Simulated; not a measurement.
**VSe2 (P-3m1): electron–phonon coupling and resistivity**

The plan: relax VSe2 (P-3m1), check its phonons, and, if the lattice is stable, compute its Eliashberg function and ρ(T).

Calculated with an electronic-structure code; DFT PBEsol, scalar-relativistic, plane waves, PAW.

**Measured values to reproduce.**

For VSe2, 1T hexagonal (polycrystalline, solid state reaction), “Transport and Magnetic Properties of FexVse2 (x = 0 - 0.33)” (2008, arxiv:0808.1333) gives, by powder XRD: lattice constant a 3.356 Å [printed cell volume (68.75) does not match the listed a and c]; lattice constant c 6.104 Å [printed cell volume (68.75) does not match the listed a and c].

“Two Phonon Interactions and Charge Density Wave in Single Crystalline VSe2 Probed by Raman Spectroscopy” (2019, arxiv:1912.05802) reports for VSe2, 1T trigonal, by micro-Raman, 532 nm (single crystal grown by chemical vapour transport, 300 K): Raman mode (A1g, undistorted phase) about 206 cm⁻¹ [slight V self-intercalation].

For VSe2 (several co-aligned crystals with interlayer V ions; possible Kondo enhancement), “Signatures of the Kondo effect in VSe2” (2017, pmc:5591204) gives, by relaxation calorimetry: Sommerfeld coefficient γ (from high-temperature part of zero-field C/T versus T^2 below 10 K) 28.3 ± 0.2 mJ/(mol K²).

### 1. Starting point

It takes space group P-3m1 (No. 164, trigonal). Conventional cell: a = 3.355 Å, b = 3.355 Å, c = 6.134 Å, α = 90.00°, β = 90.00°, γ = 120.00°. Nearest to V lie 6 Se at 2.47 Å. Se has 3 V at 2.47 Å nearest. Farther neighbours and most contacts between anions are not listed.

Structure file:

```cif
data_structure
_symmetry_space_group_name_H-M 'P-3m1'
_symmetry_Int_Tables_number 164
_cell_length_a 3.3550
_cell_length_b 3.3550
_cell_length_c 6.1340
_cell_angle_alpha 90.000
_cell_angle_beta 90.000
_cell_angle_gamma 120.000
_cell_volume 59.79
loop_
_atom_site_label
_atom_site_type_symbol
_atom_site_symmetry_multiplicity
_atom_site_Wyckoff_symbol
_atom_site_fract_x
_atom_site_fract_y
_atom_site_fract_z
_atom_site_occupancy
V1 V 1 a 0.00000 0.00000 0.00000 1
Se1 Se 2 d 0.33333 0.66667 0.25000 1
```

### 2. Relaxation

The structure is brought to rest under this functional.

input.yaml

```yaml
crystal:
  lattice:
    - [3.355, 0.0, 0.0]
    - [-1.6775, 2.9055152297, 0.0]
    - [0.0, 0.0, 6.134]
  atoms:
    - { symbol: V, position: [0.0, 0.0, 0.0], spin: 0.59 }
    - { symbol: Se, position: [0.3333333333, 0.6666666667, 0.25] }
    - { symbol: Se, position: [0.6666666667, 0.3333333333, 0.75] }
kpoints:
  mp_grid: { grid: [12, 12, 6] }
hamiltonian:
  xc: pbesol
scf:
  occupations: { method: gaussian, width: 0.1 }
output:
  forces: true
  stress: true
  eigenvalues: true
  populations: true
  write_density: true
  write_potential: true
  elf: true
  volumetric_format: npy
magnetization:
  spin_polarized: true
relax:
  adjacent_minimum: "off"
  f_tol: 0.005
  max_steps: 80
  cell: { stress_tol: 0.05 }
```

Run with:

```sh
$ dft run input.yaml --threads 8 --pin off --max-ram 16384MiB --backend cpu --events-out ev --progress --plain --runs-dir out
```

Numbers of over 12 decimals in the logs are rounded to 6 here.

The program printed:

```text
Engine: dft, aarch64-unknown-linux-gnu
Pseudopotentials: kind: paw
Pseudopotential: V, paw, valence charge 13, recommended cutoff 420 eV (normal), V.paw
Pseudopotential: Se, paw, valence charge 16, recommended cutoff 420 eV (normal), Se.paw
Functional definition: PBEsol
  exchange = pbesol_x
  correlation = pbesol_c
Crystal: 3 atoms, lattice volume = 59.794 Å³
Basis set: ecut = 420 eV, 1185 PW (Γ), exchange–correlation on 48×48×90 points (8 copies of the dense FFT grid, shifted against one another)
Bands: 28, of which v1, the nominal top of the filled ones, is band 23 counted from 1 (22 counted from 0)
Symmetry: 12 space group operations
Space group: P-3m1 (ITA 164), of the structure as read, at distance tolerance 3.9e-5 Å
Magnetic group: BNS 164.85 (UNI 1315), of the structure as read, at distance tolerance 3.9e-5 Å
k-points: 100 of 864
Non-local potential: V, projectors of the file, l = 0: 3, l = 1: 2, l = 2: 3, l = 3: 1
Non-local potential: Se, projectors of the file, l = 0: 2, l = 1: 2, l = 2: 3, l = 3: 1
PAW form: soft (Blöchl's): semilocal exchange-correlation on the pseudo side does not see the compensation charge
PAW frozen core: V, regenerated for the run's functional, and the local potential with it (the file was generated under x = pbe(κ = 0.804, μ = 0.219515), c = pbe(β = 0.066725))
PAW frozen core: Se, regenerated for the run's functional, and the local potential with it (the file was generated under x = pbe(κ = 0.804, μ = 0.219515), c = pbe(β = 0.066725))
PAW one-centre angular grid: V, 590 points (default); XC on 64 Gauss nodes
PAW one-centre angular grid: Se, 590 points (default); XC on 64 Gauss nodes
Initial density: superposition of atomic densities (chi_scale 0.1, normalization cell, long waves kept (reshape's long-wave potential 0.07 eV rms))
Starting moments: Σ|m| = 0.59 μB on 1 of 3 sites
Initial wavefunctions: pseudopotential atomic-orbital guess
Functional: x = pbesol(κ = 0.804, μ = 0.123457), c = pbesol(β = 0.046)
SCF iter   1: F=—  HF=-13736.335482 eV  |F-HF|=—  |Δ(HF+E_count)|=         —  Δρ=2.50e-2 (↑2.42e-2 ↓2.50e-2)  dr2=5.39e0  dr2_m=6.09e-3  M=0.504 μB ∫|m|=0.613 μB  β_m=0.30  ethr=3.10e-3  ⟨swp⟩=5.6  Hψ=20409  notcnv=0
Mixer restart at iter 1: flushing history
preconditioner: auto → Kerker (q_TF=auto, 2.602 Å⁻¹)  [metal: Δε(μ)=0.004 eV  Ē_g=8.014 eV  σ=0.100 eV  W_gap=0.02  n_scr=22 (ndim 8)  ℏωp=19.8 eV  f_vac=0.018  D(μ)=2.00/eV (n_scr^D=22)]
spin=Collinear: Kerker preconditioning applied to the charge; magnetization (m = ρ↑ − ρ↓) channel mixes plain (no charge-response kernel on spin).
SCF iter   2: F=—  HF=-13736.425614 eV  |F-HF|=—  |Δ(HF+E_count)|=   9.01e-2  Δρ=2.07e-2 (↑2.00e-2 ↓2.07e-2)  dr2=4.19e0  dr2_m=3.34e-3  M=0.499 μB ∫|m|=0.618 μB  β_m=0.44  ethr=3.10e-3  ⟨swp⟩=2.0  Hψ=8070  notcnv=0  defer=170
SCF iter   3: F=—  HF=-13735.874588 eV  |F-HF|=—  |Δ(HF+E_count)|=   5.51e-1  Δρ=8.59e-3 (↑8.59e-3 ↓7.75e-3)  dr2=5.18e-1  dr2_m=2.49e-4  M=0.492 μB ∫|m|=0.632 μB  β_m=0.59  ethr=3.10e-3  ⟨swp⟩=3.0  Hψ=8542  notcnv=0  defer=170
SCF iter   4: F=—  HF=-13735.780488 eV  |F-HF|=—  |Δ(HF+E_count)|=   9.41e-2  Δρ=5.57e-3 (↑5.52e-3 ↓5.57e-3)  dr2=1.23e-1  dr2_m=3.30e-5  M=0.497 μB ∫|m|=0.640 μB  β_m=0.79  ethr=1.15e-3  ⟨swp⟩=2.0  Hψ=8422  notcnv=0  defer=186
SCF iter   5: F=—  HF=-13735.855399 eV  |F-HF|=—  |Δ(HF+E_count)|=         —  Δρ=1.81e-3 (↑1.81e-3 ↓1.79e-3)  dr2=2.31e-2  dr2_m=3.06e-4  M=0.511 μB ∫|m|=0.660 μB  β_m=0.79  ethr=2.74e-4  ⟨swp⟩=2.0  Hψ=8685  notcnv=0  defer=186
Mixer restart at iter 5: flushing history
SCF iter   6: F=—  HF=-13735.854870 eV  |F-HF|=—  |Δ(HF+E_count)|=   5.29e-4  Δρ=1.67e-3 (↑1.67e-3 ↓1.02e-3)  dr2=1.68e-2  dr2_m=2.28e-4  M=0.521 μB ∫|m|=0.675 μB  β_m=0.90  ethr=5.13e-5  ⟨swp⟩=2.0  Hψ=10536  notcnv=0  defer=186
SCF iter   7: F=—  HF=-13735.854058 eV  |F-HF|=—  |Δ(HF+E_count)|=   8.12e-4  Δρ=7.41e-4 (↑7.30e-4 ↓7.41e-4)  dr2=6.84e-3  dr2_m=1.93e-5  M=0.524 μB ∫|m|=0.682 μB  β_m=0.95  ethr=3.72e-5  ⟨swp⟩=2.6  Hψ=7465  notcnv=0  defer=186
SCF iter   8: F=—  HF=-13735.852674 eV  |F-HF|=—  |Δ(HF+E_count)|=   1.38e-3  Δρ=5.39e-4 (↑5.39e-4 ↓4.69e-4)  dr2=7.14e-4  dr2_m=1.17e-6  M=0.532 μB ∫|m|=0.695 μB  β_m=0.97  ethr=1.52e-5  ⟨swp⟩=2.0  Hψ=6882  notcnv=0  defer=188
SCF iter   9: F=—  HF=-13735.853262 eV  |F-HF|=—  |Δ(HF+E_count)|=   5.88e-4  Δρ=2.05e-4 (↑2.00e-4 ↓2.05e-4)  dr2=1.59e-4  dr2_m=5.48e-8  M=0.532 μB ∫|m|=0.696 μB  β_m=0.99  ethr=1.59e-6  ⟨swp⟩=2.0  Hψ=9851  notcnv=0  defer=188
SCF iter  10: F=—  HF=-13735.853216 eV  |F-HF|=—  |Δ(HF+E_count)|=   4.62e-5  Δρ=1.54e-4 (↑1.54e-4 ↓9.89e-5)  dr2=5.78e-5  dr2_m=4.91e-7  M=0.533 μB ∫|m|=0.698 μB  β_m=0.93  ethr=3.54e-7  ⟨swp⟩=2.0  Hψ=9909  notcnv=0  defer=189
SCF iter  11: F=—  HF=-13735.853217 eV  |F-HF|=—  |Δ(HF+E_count)|=   8.23e-7  Δρ=3.85e-5 (↑3.85e-5 ↓2.93e-5)  dr2=3.04e-6  dr2_m=1.96e-8  M=0.533 μB ∫|m|=0.698 μB  β_m=0.97  ethr=1.28e-7  ⟨swp⟩=2.0  Hψ=7371  notcnv=0  defer=189
SCF iter  12: F=—  HF=-13735.853218 eV  |F-HF|=—  |Δ(HF+E_count)|=   1.39e-6  Δρ=1.60e-5 (↑1.60e-5 ↓1.44e-5)  dr2=9.08e-7  dr2_m=5.89e-10  M=0.533 μB ∫|m|=0.698 μB  β_m=0.98  ethr=6.75e-9  ⟨swp⟩=2.0  Hψ=7001  notcnv=0  defer=189
SCF iter  13: F=—  HF=-13735.853218 eV  |F-HF|=—  |Δ(HF+E_count)|=   8.55e-8  Δρ=2.97e-6 (↑2.42e-6 ↓2.97e-6)  dr2=2.70e-8  dr2_m=6.62e-11  M=0.533 μB ∫|m|=0.698 μB  β_m=0.99  ethr=2.02e-9  ⟨swp⟩=2.0  Hψ=6730  notcnv=0  defer=189
SCF iter  14: F=-13735.853218 eV  HF=-13735.853218 eV  |F-HF|=3.53e-9  |Δ(HF+E_count)|=   6.16e-9  Δρ=1.19e-6 (↑1.19e-6 ↓8.30e-7)  dr2=4.16e-9  dr2_m=2.36e-11  M=0.533 μB ∫|m|=0.698 μB  ethr=6.00e-11  ⟨swp⟩=10.5  Hψ=33922  notcnv=0
SCF 1 converged in 14 iterations: F = -13735.853218 eV  dr2 = 4.16e-9
  greatest PAW one-centre occupation: 1.000 electrons in one spin orbital (limit 2), on the Se atom at site 2 (counted from 0), in its partial waves of l = 2
relax step   1: F+E_penalty+E_count = -13735.85321803 eV  Δ(F+E_penalty+E_count) = +0.000e0 eV  max|allowed force component| = 1.285e-1 eV/Å  Δτ_max = 0.0000 Å  P = -1.808 GPa  Ω = 59.794 Å³  (14 SCF iters, dr2 threshold 1.00e-7 eV, accepted)
Crystal: 3 atoms, lattice volume = 54.345 Å³
Basis set: ecut = 420 eV, 1077 PW (Γ), exchange–correlation on 48×48×90 points (8 copies of the dense FFT grid, shifted against one another)
Initial density: handed on by an earlier stage of this run
Starting moments: Σ|m| = 0.59 μB on 1 of 3 sites; this step starts from the density that it was given
Initial wavefunctions: those handed on with the density
[...]
SCF iter  16: F=-13735.883989 eV  HF=-13735.883989 eV  |F-HF|=3.64e-12  |Δ(HF+E_count)|=  3.64e-12  Δρ=2.56e-8 (↑2.56e-8 ↓2.41e-8)  dr2=2.16e-12  dr2_m=5.56e-16  M=0.318 μB ∫|m|=0.400 μB  ethr=1.00e-12  ⟨swp⟩=4.4  Hψ=22201  notcnv=0
SCF 3 converged in 16 iterations: F = -13735.883989 eV  dr2 = 2.16e-12
relax step   3: F+E_penalty+E_count = -13735.88398869 eV  Δ(F+E_penalty+E_count) = -3.077e-2 eV  max|allowed force component| = 1.227e-2 eV/Å  Δτ_max = 0.0294 Å  P = -0.362 GPa  Ω = 57.547 Å³  energy of the carried Pulay correction = +3.979e-4 eV  (16 SCF iters, accepted)
[...]
relax step   4: F+E_penalty+E_count = -13735.88474458 eV  Δ(F+E_penalty+E_count) = -7.559e-4 eV  max|allowed force component| = 4.274e-2 eV/Å  Δτ_max = 0.0012 Å  P = +0.348 GPa  Ω = 57.068 Å³  energy of the carried Pulay correction = +4.847e-4 eV  (10 SCF iters, dr2 threshold 3.00e-7 eV, accepted)
[...]
relax step   5: F+E_penalty+E_count = -13735.88493083 eV  Δ(F+E_penalty+E_count) = -1.863e-4 eV  max|allowed force component| = 3.940e-4 eV/Å  Δτ_max = 0.0005 Å  P = +0.016 GPa  Ω = 57.235 Å³  energy of the carried Pulay correction = +4.544e-4 eV  (10 SCF iters, dr2 threshold 3.00e-7 eV, accepted)
Initial wavefunctions: pseudopotential atomic-orbital guess (no wavefunctions were taken with the density)
iter 1 solved again at ethr=8.88e-8 eV; its pass at ethr=3.10e-3 eV (dr2=4.00e-5 eV) is discarded
SCF iter   1: F=—  HF=-13735.884509 eV  |F-HF|=—  |Δ(HF+E_count)|=         —  Δρ=2.25e-5 (↑2.22e-5 ↓2.25e-5)  dr2=2.90e-7  dr2_m=1.36e-9  M=0.282 μB ∫|m|=0.352 μB  β_m=0.65  ethr=8.88e-8  ⟨swp⟩=3.0  Hψ=34081  notcnv=0
preconditioner: auto → none  [metal: Δε(μ)=0.017 eV  Ē_g=8.052 eV  σ=0.100 eV  W_gap=0.09  n_scr=4 (ndim 8)  ℏωp=20.2 eV  f_vac=0.028  D(μ)=2.20/eV (n_scr^D=22)]
SCF iter   2: F=—  HF=-13735.884511 eV  |F-HF|=—  |Δ(HF+E_count)|=   1.94e-6  Δρ=1.02e-5 (↑1.02e-5 ↓1.02e-5)  dr2=3.02e-7  dr2_m=1.02e-10  M=0.282 μB ∫|m|=0.352 μB  β_m=0.43  ethr=6.45e-10  ⟨swp⟩=2.0  Hψ=10046  notcnv=0
SCF iter   3: F=—  HF=-13735.884511 eV  |F-HF|=—  |Δ(HF+E_count)|=   6.64e-8  Δρ=6.79e-6 (↑6.79e-6 ↓6.40e-6)  dr2=3.42e-8  dr2_m=8.44e-10  M=0.282 μB ∫|m|=0.352 μB  β_m=0.43  ethr=6.45e-10  ⟨swp⟩=3.0  Hψ=10179  notcnv=0
SCF iter   4: F=—  HF=-13735.884511 eV  |F-HF|=—  |Δ(HF+E_count)|=   1.85e-8  Δρ=3.00e-6 (↑2.88e-6 ↓3.00e-6)  dr2=3.57e-9  dr2_m=4.74e-11  M=0.282 μB ∫|m|=0.352 μB  β_m=0.48  ethr=7.60e-11  ⟨swp⟩=2.0  Hψ=6695  notcnv=0
SCF iter   5: F=—  HF=-13735.884511 eV  |F-HF|=—  |Δ(HF+E_count)|=   2.18e-8  Δρ=1.13e-6 (↑9.52e-7 ↓1.13e-6)  dr2=2.11e-9  dr2_m=2.32e-11  M=0.282 μB ∫|m|=0.352 μB  β_m=0.74  ethr=7.92e-12  ⟨swp⟩=2.0  Hψ=10143  notcnv=0
SCF iter   6: F=—  HF=-13735.884511 eV  |F-HF|=—  |Δ(HF+E_count)|=   1.34e-8  Δρ=4.05e-7 (↑1.78e-7 ↓4.05e-7)  dr2=5.56e-10  dr2_m=2.07e-11  M=0.282 μB ∫|m|=0.352 μB  β_m=0.83  ethr=4.70e-12  ⟨swp⟩=2.1  Hψ=10170  notcnv=0
SCF iter   7: F=—  HF=-13735.884511 eV  |F-HF|=—  |Δ(HF+E_count)|=  9.71e-10  Δρ=3.48e-7 (↑1.01e-7 ↓3.48e-7)  dr2=1.07e-10  dr2_m=1.08e-11  M=0.282 μB ∫|m|=0.352 μB  β_m=0.75  ethr=1.24e-12  ⟨swp⟩=2.0  Hψ=7019  notcnv=0
SCF iter   8: F=—  HF=-13735.884511 eV  |F-HF|=—  |Δ(HF+E_count)|=  6.91e-11  Δρ=2.40e-7 (↑2.40e-7 ↓5.66e-8)  dr2=3.38e-11  dr2_m=1.08e-11  M=0.282 μB ∫|m|=0.352 μB  β_m=0.88  ethr=1.00e-12  ⟨swp⟩=2.0  Hψ=10152  notcnv=0
SCF iter   9: F=—  HF=-13735.884511 eV  |F-HF|=—  |Δ(HF+E_count)|=  1.09e-11  Δρ=1.70e-7 (↑1.70e-7 ↓4.35e-8)  dr2=4.08e-11  dr2_m=2.69e-12  M=0.282 μB ∫|m|=0.352 μB  β_m=0.92  ethr=1.00e-12  ⟨swp⟩=1.0  Hψ=5600  notcnv=0
SCF iter  10: F=—  HF=-13735.884511 eV  |F-HF|=—  |Δ(HF+E_count)|=  2.91e-11  Δρ=3.59e-8 (↑3.59e-8 ↓1.27e-8)  dr2=2.05e-12  dr2_m=8.94e-14  M=0.282 μB ∫|m|=0.352 μB  β_m=0.84  ethr=1.00e-12  ⟨swp⟩=1.7  Hψ=5769  notcnv=0
SCF iter  11: F=-13735.884511 eV  HF=-13735.884511 eV  |F-HF|=7.28e-12  |Δ(HF+E_count)|=  3.64e-12  Δρ=2.98e-8 (↑2.92e-8 ↓2.98e-8)  dr2=3.89e-12  dr2_m=3.42e-16  M=0.282 μB ∫|m|=0.352 μB  ethr=1.00e-12  ⟨swp⟩=3.7  Hψ=21262  notcnv=0
SCF 6 converged in 11 iterations: F = -13735.884511 eV  dr2 = 3.89e-12
relax step   6: F+E_penalty+E_count = -13735.88451086 eV  Δ(F+E_penalty+E_count) = +4.200e-4 eV  max|allowed force component| = 5.783e-4 eV/Å  Δτ_max = 0.0000 Å  P = +0.015 GPa  Ω = 57.235 Å³  stress off target by 4.84e-2 GPa  SCF on the basis re-selected at this cell (its energy is not comparable with the rows above)  (11 SCF iters)
basis re-selected at this cell: Δ(F+E_penalty+E_count) = +4.200e-4 eV, ΔP = -0.001 GPa vs the last step (what re-selecting the basis moved, of the pressure what is left beyond the Pulay correction that the steps carried, after the strain that the cell walked since its last selection, with what the two solves' SCF thresholds leave and, on support functions, any second-order correction that the steps lacked; it is no m [...]
SCF converged after 11 iterations
Magnetization: 0.2823 μB (22.6412 up, 22.3588 down)
Absolute magnetization: 0.3508 μB (∫|ρ↑−ρ↓|, with the PAW one-centre terms)
Spin contamination: 0.0042 ħ² per cell (⟨S²⟩ above its minimum at these occupations)
Per-site moments (μB) at R_I (Å): [(0.258906, 1.014067), (-0.00980971, 1.014067), (-0.00980971, 1.014067)]
Free energy (F): -13735.884511 eV
Harris-Foulkes:  -13735.884511 eV  (|F-HF|=7.28e-12)
Internal energy: -13735.873517 eV  (E = F + TS)
E sigma→0 (E₀):  -13735.879014 eV
Entropy (-TS):   -0.010993 eV (-3.664 meV/atom)
Fermi energy:    11.424388 eV
--- Per-component energies (eV) ---
  E_band       = -891.289484
  E_kinetic    = 574.753067
  E_local      = -5878.625476  (includes V_loc(G=0)·N_el)
  E_nonlocal   = -1229.036390
  E_hartree    = 2882.991620
  E_xc         = -337.246767
  E_vxc        = -362.495295  (∫ρ·V_xc dr)
  E_paw        = -4822.136042  (= ΣΔE_a)
  E_vpaw       = 238.132349  (= ΣTr[D̂ρ^β])
  E_aug_tail   = -0.000914  (compensation charges beyond the density's cutoff)
  E_ewald      = -4928.739195
  E_core_change = 2.166580  (= ΣΔE_core)
  E_smearing   = -0.010993  (= −TS)
  E_closure    = 0.000000  (closes the sum)
  Σ components = -13735.884511   (vs F -13735.884511, Δ=0.00e0)
--- Forces (eV/Å), atoms counted from 1 ---
  atom   1  V      0.00000000    -0.00000000     0.00000000
  atom   2  Se    -0.00000000    -0.00000000     0.00057833
  atom   3  Se     0.00000000     0.00000000    -0.00057833
  max |Σ_I F_I| component: 1.73e-18 eV/Å
--- Stress (GPa, compression-positive) ---
       -0.000967      -0.000000      -0.000000
       -0.000000      -0.000967       0.000000
       -0.000000       0.000000       0.048382
  P = ⅓ Tr σ = 0.0155 GPa (0.155 kbar)
--- Band table (eV; the first three rows and the last of 200) ---
  k-point 0 ↑: bands = [... 19 lower, 10.9213, 10.9748, 11.2253, 11.2253, 12.5299, 12.5299, 14.7698, 14.7698, ... 1 higher]
  k-point 1 ↑: bands = [... 19 lower, 9.9555, 11.2235, 11.2235, 11.5290, 12.4814, 12.4814, 14.8384, 14.8384, ... 1 higher]
  k-point 2 ↑: bands = [... 19 lower, 9.1131, 11.2201, 11.2201, 11.7763, 12.3903, 12.3903, 14.9710, 14.9710, ... 1 higher]
  k-point 99 ↓: bands = [... 19 lower, 7.5600, 8.7908, 8.7908, 12.2160, 12.2160, 12.4557, 14.5471, 14.5471, ... 1 higher]
--- Relaxed structure (5 steps of the walk, 4 accepted, 1 SCFs on fresh bases) ---
  F+E_penalty+E_count = -13735.88451086 eV   max|allowed force component| = 5.783e-4 eV/Å   (the final SCF, on the basis selected at the relaxed cell)
  cell:  # Å, volume = 57.2350 Å³
    - [3.277611, 0, 0]
    - [-1.638805, 2.838494, -2.1646832404823803e-18]
    - [0, -4.569987058198018e-18, 6.152003]
  atoms:
    - { symbol: V, position: [0, 0, 0] }
    - { symbol: Se, position: [0.333333, 0.666667, 0.255079] }
    - { symbol: Se, position: [0.666667, 0.333333, 0.744921] }
--- Löwdin populations: 3 sites ---
  site symbol       q [e]    m [muB]
     0      V     12.4406     0.3170
     1     Se     16.1820    -0.0188
     2     Se     16.1820    -0.0188
  spilling = 0.004341 (of n_electrons = 45.000000)
```

Elapsed: 18 s, on 8 threads of Arm Neoverse V2, shared host; peak memory 0.64 GiB; 2.2 min of CPU time.

Step by step:

```csv
step,energy less that of the first step (eV),largest force component (eV/Å),pressure (GPa),volume (Å³)
1,0.0000,0.1285,-1.81,59.79
2,0.0160,0.5413,0.64,54.35
3,-0.0308,0.0123,-0.36,57.55
4,-0.0315,0.0427,0.35,57.07
5,-0.0317,0.0004,0.02,57.24
6*,-0.0313,0.0006,0.02,57.24
```

Relaxation steps marked * repeat the geometry before them on a plane-wave basis chosen anew for their cell, so energy and pressure can jump there. Relaxation step 2 was tried and not accepted.

Forces are held to the 12 operations that the run works with; a distortion that breaks them can't arise in this run.

| conventional cell, symmetrised | before | after | change |
| --- | --- | --- | --- |
| a (Å) | 3.355 | 3.278 | -2.3 % |
| b (Å) | 3.355 | 3.278 | -2.3 % |
| c (Å) | 6.134 | 6.152 | +0.3 % |
| volume (Å³/atom) | 19.93 | 19.08 | -4.3 % |

The atoms that moved most (Å, as changes of fractional coordinates times the final cell):

```csv
atom,dx,dy,dz,length
Se2,0.000,0.000,0.031,0.031
Se3,0.000,0.000,-0.031,0.031
```

Final coordinates:

```cif
data_structure
_symmetry_space_group_name_H-M 'P 1'
_symmetry_Int_Tables_number 1
_cell_length_a 3.2776
_cell_length_b 3.2776
_cell_length_c 6.1520
_cell_angle_alpha 90.000
_cell_angle_beta 90.000
_cell_angle_gamma 120.000
_cell_volume 57.24
loop_
_atom_site_label
_atom_site_type_symbol
_atom_site_fract_x
_atom_site_fract_y
_atom_site_fract_z
_atom_site_occupancy
V1 V 0.00000 0.00000 0.00000 1
Se2 Se 0.33333 0.66667 0.25508 1
Se3 Se 0.66667 0.33333 0.74492 1
```

This step gave:

* magnetization: 0.2823 μB
* absolute magnetization: 0.3508 μB
* site moments: 0.2589, -0.009810, -0.009810 μB
* pressure: 0.01548 GPa
* volume per atom: 19.08 Å³
* metallic on mesh: yes
* gap on the k-mesh: 0 eV

Spin density in the ac plane at fractional y = 0.000, with atoms of V within 0.2 Å of it.

Values in e/Å³, 24 rows by 14 columns, each cell a mean:
```
0.27 0.19 0.10 0.04 0.02 0.01 0.00 0.00 0.00 0.01 0.02 0.05 0.11 0.21
0.14 0.10 0.05 0.02 0.01 0.00 0.00 0.00 0.00 0.01 0.01 0.03 0.06 0.11
0.07 0.05 0.03 0.01 0.01 0.00 0.00 0.00 0.00 0.00 0.01 0.02 0.03 0.05
0.03 0.02 0.01 0.01 0.00 0.00 0.00 0.00 0.00 0.00 0.00 0.01 0.01 0.02
0.01 0.01 0.01 0.00 0.00 0.00 0.00 0.00 0.00 0.00 0.00 0.00 0.01 0.01
0.00 0.00 0.00 0.00 0.00 0.00 0.00 0.00 0.00 0.00 0.00 0.00 0.00 0.00
0.00 0.00 0.00 0.00 0.00 0.00 0.00 0.00 0.00 0.00 0.00 0.00 0.00 0.00
0.00 0.00 0.00 0.00 0.00 0.00 0.00 0.00 0.00 0.00 0.00 0.00 0.00 0.00
0.00 0.00 0.00 0.00 0.00 0.00 0.00 0.00 0.00 0.00 0.00 0.00 0.00 0.00
0.00 0.00 0.00 0.00 0.00 0.00 0.00 0.00 0.00 0.00 0.00 0.00 0.00 0.00
0.00 0.00 0.00 0.00 0.00 0.00 0.00 0.00 0.00 0.00 0.00 0.00 0.00 0.00
0.00 0.00 0.00 0.00 0.00 0.00 0.00 0.00 0.00 0.00 0.00 0.00 0.00 0.00
0.00 0.00 0.00 0.00 0.00 0.00 0.00 0.00 0.00 0.00 0.00 0.00 0.00 0.00
0.00 0.00 0.00 0.00 0.00 0.00 0.00 0.00 0.00 0.00 0.00 0.00 0.00 0.00
0.00 0.00 0.00 0.00 0.00 0.00 0.00 0.00 0.00 0.00 0.00 0.00 0.00 0.00
0.00 0.00 0.00 0.00 0.00 0.00 0.00 0.00 0.00 0.00 0.00 0.00 0.00 0.00
0.00 0.00 0.00 0.00 0.00 0.00 0.00 0.00 0.00 0.00 0.00 0.00 0.00 0.00
0.00 0.00 0.00 0.00 0.00 0.00 0.00 0.00 0.00 0.00 0.00 0.00 0.00 0.00
0.01 0.01 0.01 0.00 0.00 0.00 0.00 0.00 0.00 0.00 0.00 0.00 0.01 0.01
0.02 0.02 0.01 0.01 0.00 0.00 0.00 0.00 0.00 0.00 0.00 0.01 0.01 0.02
0.05 0.04 0.02 0.01 0.01 0.00 0.00 0.00 0.00 0.00 0.01 0.01 0.03 0.04
0.13 0.09 0.05 0.02 0.01 0.00 0.00 0.00 0.00 0.00 0.01 0.02 0.05 0.10
0.24 0.17 0.09 0.04 0.01 0.01 0.00 0.00 0.00 0.01 0.02 0.04 0.10 0.19
0.34 0.25 0.13 0.05 0.02 0.01 0.00 0.00 0.00 0.01 0.02 0.06 0.14 0.27
```
Columns run along a (3.3 Å), rows up along c (6.2 Å). Atoms in or near the plane, at fractional coordinates: V at (0.00, 0.00).

(Part 1 of 4 ends here.)

[Logs are printed without paths, hosts, clocks, repeated set-up lines and the standing remarks that a program may print on its own settings, such as how far it seeks lower states.]

[Hosts, paths, dates, database ids (printed as entryN), source tags and the programs' standing remarks are cut or masked in the printed files.]
